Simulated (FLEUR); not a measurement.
# CrCuO2: parallel and opposed starts, part 3 of 3

Does CrCuO2 prefer parallel or opposed moments?

FLEUR MaX-R8.1; PBEsol with U = 4.4 eV, J = 0.9 eV on Cr d and U = 6.9 eV, J = 0.9 eV on Cu d; all-electron FLAPW, Dirac cores, scalar-relativistic bands.

So far, largest spin moment in the muffin-tin sphere (μB): step 2 (order 1, typed as ferro ++) 2.86; step 3 (start 2: antiferro q=(0,1/2,1/2) +-+-) 2.81.

### 4. Run 3 (antiferro q=(0,0,1/2) +-+-)

An opposed order shows whether neighbours prefer unlike signs.

This order needs a doubled cell of 8 atoms. The mesh is halved along the doubled vector, so that both cells sample the same points. The k list default-1 (kpts.xml, not shown) is a Γ-centred 8×8×4 mesh. The seed on Cu dies away in this run, so the pattern is judged on the other seeded atoms.

The input, inp.xml:

```
<?xml version="1.0" encoding="UTF-8" standalone="no"?>
<fleurInput fleurInputVersion="0.39">
   <comment>
      CrCuO2
   </comment>
   <calculationSetup>
      <cutoffs Kmax="4.4" Gmax="13.2" GmaxXC="13.2" numbands="0"/>
      <scfLoop itmax="130" minDistance="0.0001" maxIterBroyd="15" imix="Anderson" alpha="0.05" precondParam="0.0" spinf="2.0" sdNocoIR="T"/>
      <coreElectrons ctail="T" frcor="F" kcrel="0" coretail_lmax="0"/>
      <xcFunctional name="PBEs" relativisticCorrections="F"/>
      <magnetism jspins="2"/>
      <soc l_soc="F" theta="0.0" phi="0.0" spav="F"/>
      <expertModes spex="0" secvar="F"/>
      <geometryOptimization l_f="F" forcealpha="1.0" forcemix="BFGS" epsdisp="0.00001" epsforce="0.00001"/>
      <ldaU l_linMix="F" mixParam="0.05" spinf="1.0"/>
   </calculationSetup>
   <cell>
      <bzIntegration valenceElectrons="74.0" mode="hist" fermiSmearingEnergy="0.00110248">
         <kPointListSelection listName="default-1"/>
         <xi:include xmlns:xi="http://www.w3.org/2001/XInclude" href="kpts.xml"> </xi:include>
      </bzIntegration>
      <xi:include xmlns:xi="http://www.w3.org/2001/XInclude" href="sym.xml"> </xi:include>
      <bulkLattice scale="1.0">
         <bravaisMatrix>
            <row-1>    2.8094558294428196     1.6220400793972072    10.7714389102200006</row-1>
            <row-2>   -2.8094558294428196     1.6220400793972072    10.7714389102200006</row-2>
            <row-3>    0.0000000000000000    -6.4881603175888287    21.5428778204400011</row-3>
         </bravaisMatrix>
      </bulkLattice>
   </cell>
   <atomSpecies>
      <species name="Chromium (3.000" element="Cr" atomicNumber="24">
         <mtSphere radius="2.44" gridPoints="807" logIncrement="0.015"/>
         <atomicCutoffs lmax="10" lnonsphr="8"/>
         <electronConfig flipSpins="F">
            <coreConfig>(1s1/2) (2s1/2) (2p1/2) (2p3/2)</coreConfig>
            <valenceConfig>(3s1/2) (3p1/2) (3p3/2) (4s1/2) (3d3/2) (3d5/2)</valenceConfig>
            <stateOccupation state="(4s1/2)" spinUp="0.5" spinDown="0.5"/>
            <stateOccupation state="(3d3/2)" spinUp="1.0" spinDown="1.0"/>
            <stateOccupation state="(3d5/2)" spinUp="3.0" spinDown="0.0"/>
         </electronConfig>
         <energyParameters s="4" p="4" d="3" f="4"/>
         <ldaU l="2" U="4.4" J="0.9" l_amf="F"/>
         <lo type="SCLO" l="0" n="3" eDeriv="0"/>
         <lo type="SCLO" l="1" n="3" eDeriv="0"/>
      </species>
      <species name="Chromium (-3.000" element="Cr" atomicNumber="24">
         <mtSphere radius="2.44" gridPoints="807" logIncrement="0.015"/>
         <atomicCutoffs lmax="10" lnonsphr="8"/>
         <electronConfig flipSpins="F">
            <coreConfig>(1s1/2) (2s1/2) (2p1/2) (2p3/2)</coreConfig>
            <valenceConfig>(3s1/2) (3p1/2) (3p3/2) (4s1/2) (3d3/2) (3d5/2)</valenceConfig>
            <stateOccupation state="(4s1/2)" spinUp="0.5" spinDown="0.5"/>
            <stateOccupation state="(3d3/2)" spinUp="1.0" spinDown="1.0"/>
            <stateOccupation state="(3d5/2)" spinUp="0.0" spinDown="3.0"/>
         </electronConfig>
         <energyParameters s="4" p="4" d="3" f="4"/>
         <ldaU l="2" U="4.4" J="0.9" l_amf="F"/>
         <lo type="SCLO" l="0" n="3" eDeriv="0"/>
         <lo type="SCLO" l="1" n="3" eDeriv="0"/>
      </species>
      <species name="Copper (Cu1.001" element="Cu" atomicNumber="29">
         <mtSphere radius="2.17" gridPoints="717" logIncrement="0.017"/>
         <atomicCutoffs lmax="8" lnonsphr="6"/>
         <electronConfig flipSpins="F">
            <coreConfig>(1s1/2) (2s1/2) (2p1/2) (2p3/2) (3s1/2) (3p1/2) (3p3/2)</coreConfig>
            <valenceConfig>(4s1/2) (3d3/2) (3d5/2)</valenceConfig>
            <stateOccupation state="(4s1/2)" spinUp="1.0" spinDown="0.0"/>
         </electronConfig>
         <energyParameters s="4" p="4" d="3" f="4"/>
         <ldaU l="2" U="6.9" J="0.9" l_amf="F"/>
      </species>
      <species name="Copper (Cu-1.001" element="Cu" atomicNumber="29">
         <mtSphere radius="2.17" gridPoints="717" logIncrement="0.017"/>
         <atomicCutoffs lmax="8" lnonsphr="6"/>
         <electronConfig flipSpins="F">
            <coreConfig>(1s1/2) (2s1/2) (2p1/2) (2p3/2) (3s1/2) (3p1/2) (3p3/2)</coreConfig>
            <valenceConfig>(4s1/2) (3d3/2) (3d5/2)</valenceConfig>
            <stateOccupation state="(4s1/2)" spinUp="0.0" spinDown="1.0"/>
         </electronConfig>
         <energyParameters s="4" p="4" d="3" f="4"/>
         <ldaU l="2" U="6.9" J="0.9" l_amf="F"/>
      </species>
      <species name="Oxygen (O)" element="O" atomicNumber="8">
         <mtSphere radius="1.23" gridPoints="407" logIncrement="0.026"/>
         <atomicCutoffs lmax="6" lnonsphr="4"/>
         <electronConfig flipSpins="F">
            <coreConfig>(1s1/2)</coreConfig>
            <valenceConfig>(2s1/2) (2p1/2) (2p3/2)</valenceConfig>
            <stateOccupation state="(2p1/2)" spinUp="0.666667" spinDown="0.666667"/>
            <stateOccupation state="(2p3/2)" spinUp="1.333333" spinDown="1.333333"/>
         </electronConfig>
         <energyParameters s="2" p="2" d="3" f="4"/>
      </species>
   </atomSpecies>
   <atomGroups>
      <atomGroup species="Chromium (3.000">
         <relPos label="                   1">1.000/2.000 1.000/2.000 1.000/4.000</relPos>
         <force calculate="T" relaxXYZ="TTT"/>
      </atomGroup>
      <atomGroup species="Chromium (-3.000">
         <relPos label="                   2">1.000/2.000 1.000/2.000 -1.000/4.000</relPos>
         <force calculate="T" relaxXYZ="TTT"/>
      </atomGroup>
      <atomGroup species="Copper (Cu1.001">
         <relPos label="                   3">.0000000000 .0000000000 .0000000000</relPos>
         <force calculate="T" relaxXYZ="TTT"/>
      </atomGroup>
      <atomGroup species="Copper (Cu-1.001">
         <relPos label="                   4">.0000000000 .0000000000 1.000/2.000</relPos>
         <force calculate="T" relaxXYZ="TTT"/>
      </atomGroup>
      <atomGroup species="Oxygen (O)">
         <relPos label="                   5">.1079200000 .1079200000 .0539600000</relPos>
         <force calculate="T" relaxXYZ="TTT"/>
      </atomGroup>
      <atomGroup species="Oxygen (O)">
         <relPos label="                   6">.1079200000 .1079200000 -.4460400000</relPos>
         <force calculate="T" relaxXYZ="TTT"/>
      </atomGroup>
      <atomGroup species="Oxygen (O)">
         <relPos label="                   7">-.1079200000 -.1079200000 .4460400000</relPos>
         <force calculate="T" relaxXYZ="TTT"/>
      </atomGroup>
      <atomGroup species="Oxygen (O)">
         <relPos label="                   8">-.1079200000 -.1079200000 -.0539600000</relPos>
         <force calculate="T" relaxXYZ="TTT"/>
      </atomGroup>
   </atomGroups>
   <output dos="F" band="F" slice="F">
      <bandDOS minEnergy="-.5*Htr" maxEnergy="0.5*Htr" sigma="0.015" storeEVData="T"/>
      <plotting iplot="0" polar="F">
         <plot TwoD="T" vec1="  1.0  0.0  0.0" vec2="  0.0  1.0  0.0" vec3="  0.0  0.0  1.0" zero="  0.0  0.0  0.0" file="plot"/>
      </plotting>
      <moessbauerParams electricFieldGradient="F" isomerShift="F" coreHyperfine="F" valenceHyperfine="F"/>
   </output>
</fleurInput>
```

The input, crystal.txt:

```
CrCuO2
&input film=F cartesian=F /
1.48670000000  0.85834664520  5.70000000000
-1.48670000000  0.85834664520  5.70000000000
0.00000000000  -3.43338658080  11.40000000000
1.8897261246
1.0 1.0 1.0

8
24 0.50000000000  0.50000000000  0.25000000000 : 3.000
24 0.50000000000  0.50000000000  0.75000000000 : -3.000
29 0.00000000000  0.00000000000  0.00000000000 : 1.001
29 0.00000000000  0.00000000000  0.50000000000 : -1.001
8 0.10792000000  0.10792000000  0.05396000000
8 0.10792000000  0.10792000000  0.55396000000
8 0.89208000000  0.89208000000  0.44604000000
8 0.89208000000  0.89208000000  0.94604000000

&kpt div1=8 div2=8 div3=4 gamma=T /
```

Launch:

```console
OMP_NUM_THREADS=1 inpgen -f crystal.txt > inpgen.log  # inp.xml is then edited as shown
OMP_NUM_THREADS=1 mpirun -n 4 fleur_MPI > fleur.log
```

Log:

```text
[banner, memory and clock lines left out]
Welcome to FLEUR        (www.flapw.de)
      MaX-Release 8.1          (www.max-centre.eu)

 ========== k-point set info ==========
 Selected k-point list: default-1
 k-point list type: mesh
 0 x 0 x 0
 Number of k points: 80

 [... set-up left out ...]
 no density matrix found ... skipping LDA+U
 Reset of history
 Iteration:     1   Distance:      43.95916046 me/bohr^3
 Iteration:     2   Distance:      33.08981557 me/bohr^3
 Iteration:     3   Distance:      28.69444866 me/bohr^3
 Iteration:     4   Distance:      16.15242935 me/bohr^3
[...]
(-0.00001,-0.00038) (-0.00006,+0.00000) (+0.00004,+0.00006) (+0.95185,+0.00000) (-0.00007,+0.00000)
               (+0.00001,+0.00000) (-0.00001,+0.00038) (-0.00005,+0.00001) (-0.00007,+0.00000) (+0.93574,+0.00000)
            </densityMatrixFor>
            <densityMatrixFor spin="2" atomType="4" uIndex="4" l="2" U="6.90000000" J="0.90000000">
               (+0.93574,+0.00000) (+0.00007,+0.00000) (-0.00005,-0.00001) (+0.00001,+0.00038) (+0.00001,+0.00000)
               (+0.00007,+0.00000) (+0.95185,+0.00000) (-0.00004,+0.00006) (-0.00006,+0.00000) (+0.00001,-0.00038)
[... rest left out ...]
```

Run time: 8 min. Hardware: 4 MPI ranks of AMD EPYC 9R45, shared host; peak memory 1.1 GiB.

Spin moment in the muffin-tin sphere by atom:

| atom | spin moment in the muffin-tin sphere (μB) |
| --- | --- |
| Cr1 | 2.81 |
| Cr2 | -2.81 |
| Cu3 | 0.00 |
| Cu4 | 0.00 |
| O5 | 0.00 |
| O6 | 0.00 |
| O7 | 0.00 |
| O8 | 0.00 |

Read from the output:

```
free energy                                                       : -155290.6801 eV
program's band gap on this mesh (in a metal only a level spacing) : 2.516 eV
magnetization                                                     : 0 μB
final state                                                       : antiferromagnetic
```

It lies 3.53 meV a seeded atom under the first start, and its largest moment is 2.81 μB against 2.86 μB.

### 5. Energies of the orders

Free energies are divided by the number of seeded atoms, so that cells of unlike size compare. The count holds Cu, whose seed died away. Wavevectors q in the names are fractions of the primitive cell's reciprocal vectors.

Orders:

| start | final state | typed order kept | energy over the lowest (meV a seeded atom) | largest sphere moment (μB) | net moment (μB a primitive cell) | mesh matched | CPU time (s) |
| --- | --- | --- | --- | --- | --- | --- | --- |
| ferro ++ | ferromagnetic | yes | 3.693 | 2.861 | 3 | yes | 192 |
| antiferro q=(0,1/2,1/2) +-+- | antiferromagnetic | yes | 0 | 2.814 | 0 | yes | 2406 |
| antiferro q=(0,0,1/2) +-+- | antiferromagnetic | yes | 0.1643 | 2.815 | 0 | yes | 1912 |

### 6. What came out

```yaml
lowest_state_found: antiferromagnetic (typed antiferro q=(0,1/2,1/2) +-+-)
largest_site_spin_moment: 2.81 μB
next_finished_state: antiferromagnetic, 0.164 meV a seeded atom higher
```

**Reading.** The lowest state found is antiferromagnetic, reached from the start antiferro q=(0,1/2,1/2) +-+-, with moments up to 2.81 μB. The two lowest states lie so close that the mesh, the functional or spin–orbit coupling could swap them. Only 3 starts were tried; other patterns of signs, canted and longer-period orders were not.

[Logs and program files are shortened in this print: banners, set-up blocks, solver, clock and traceback lines can be left out without a mark of their own.]

[Logs are printed without paths, hosts, clocks, repeated set-up lines and the standing remarks that a program may print on its own settings, such as how far it seeks lower states.]

[Hosts, paths, dates, database ids (printed as entryN), source tags and the programs' standing remarks are cut or masked in the printed files.]

[Where a cell is said to come from a database of computed structures, the database is the Materials Project.]
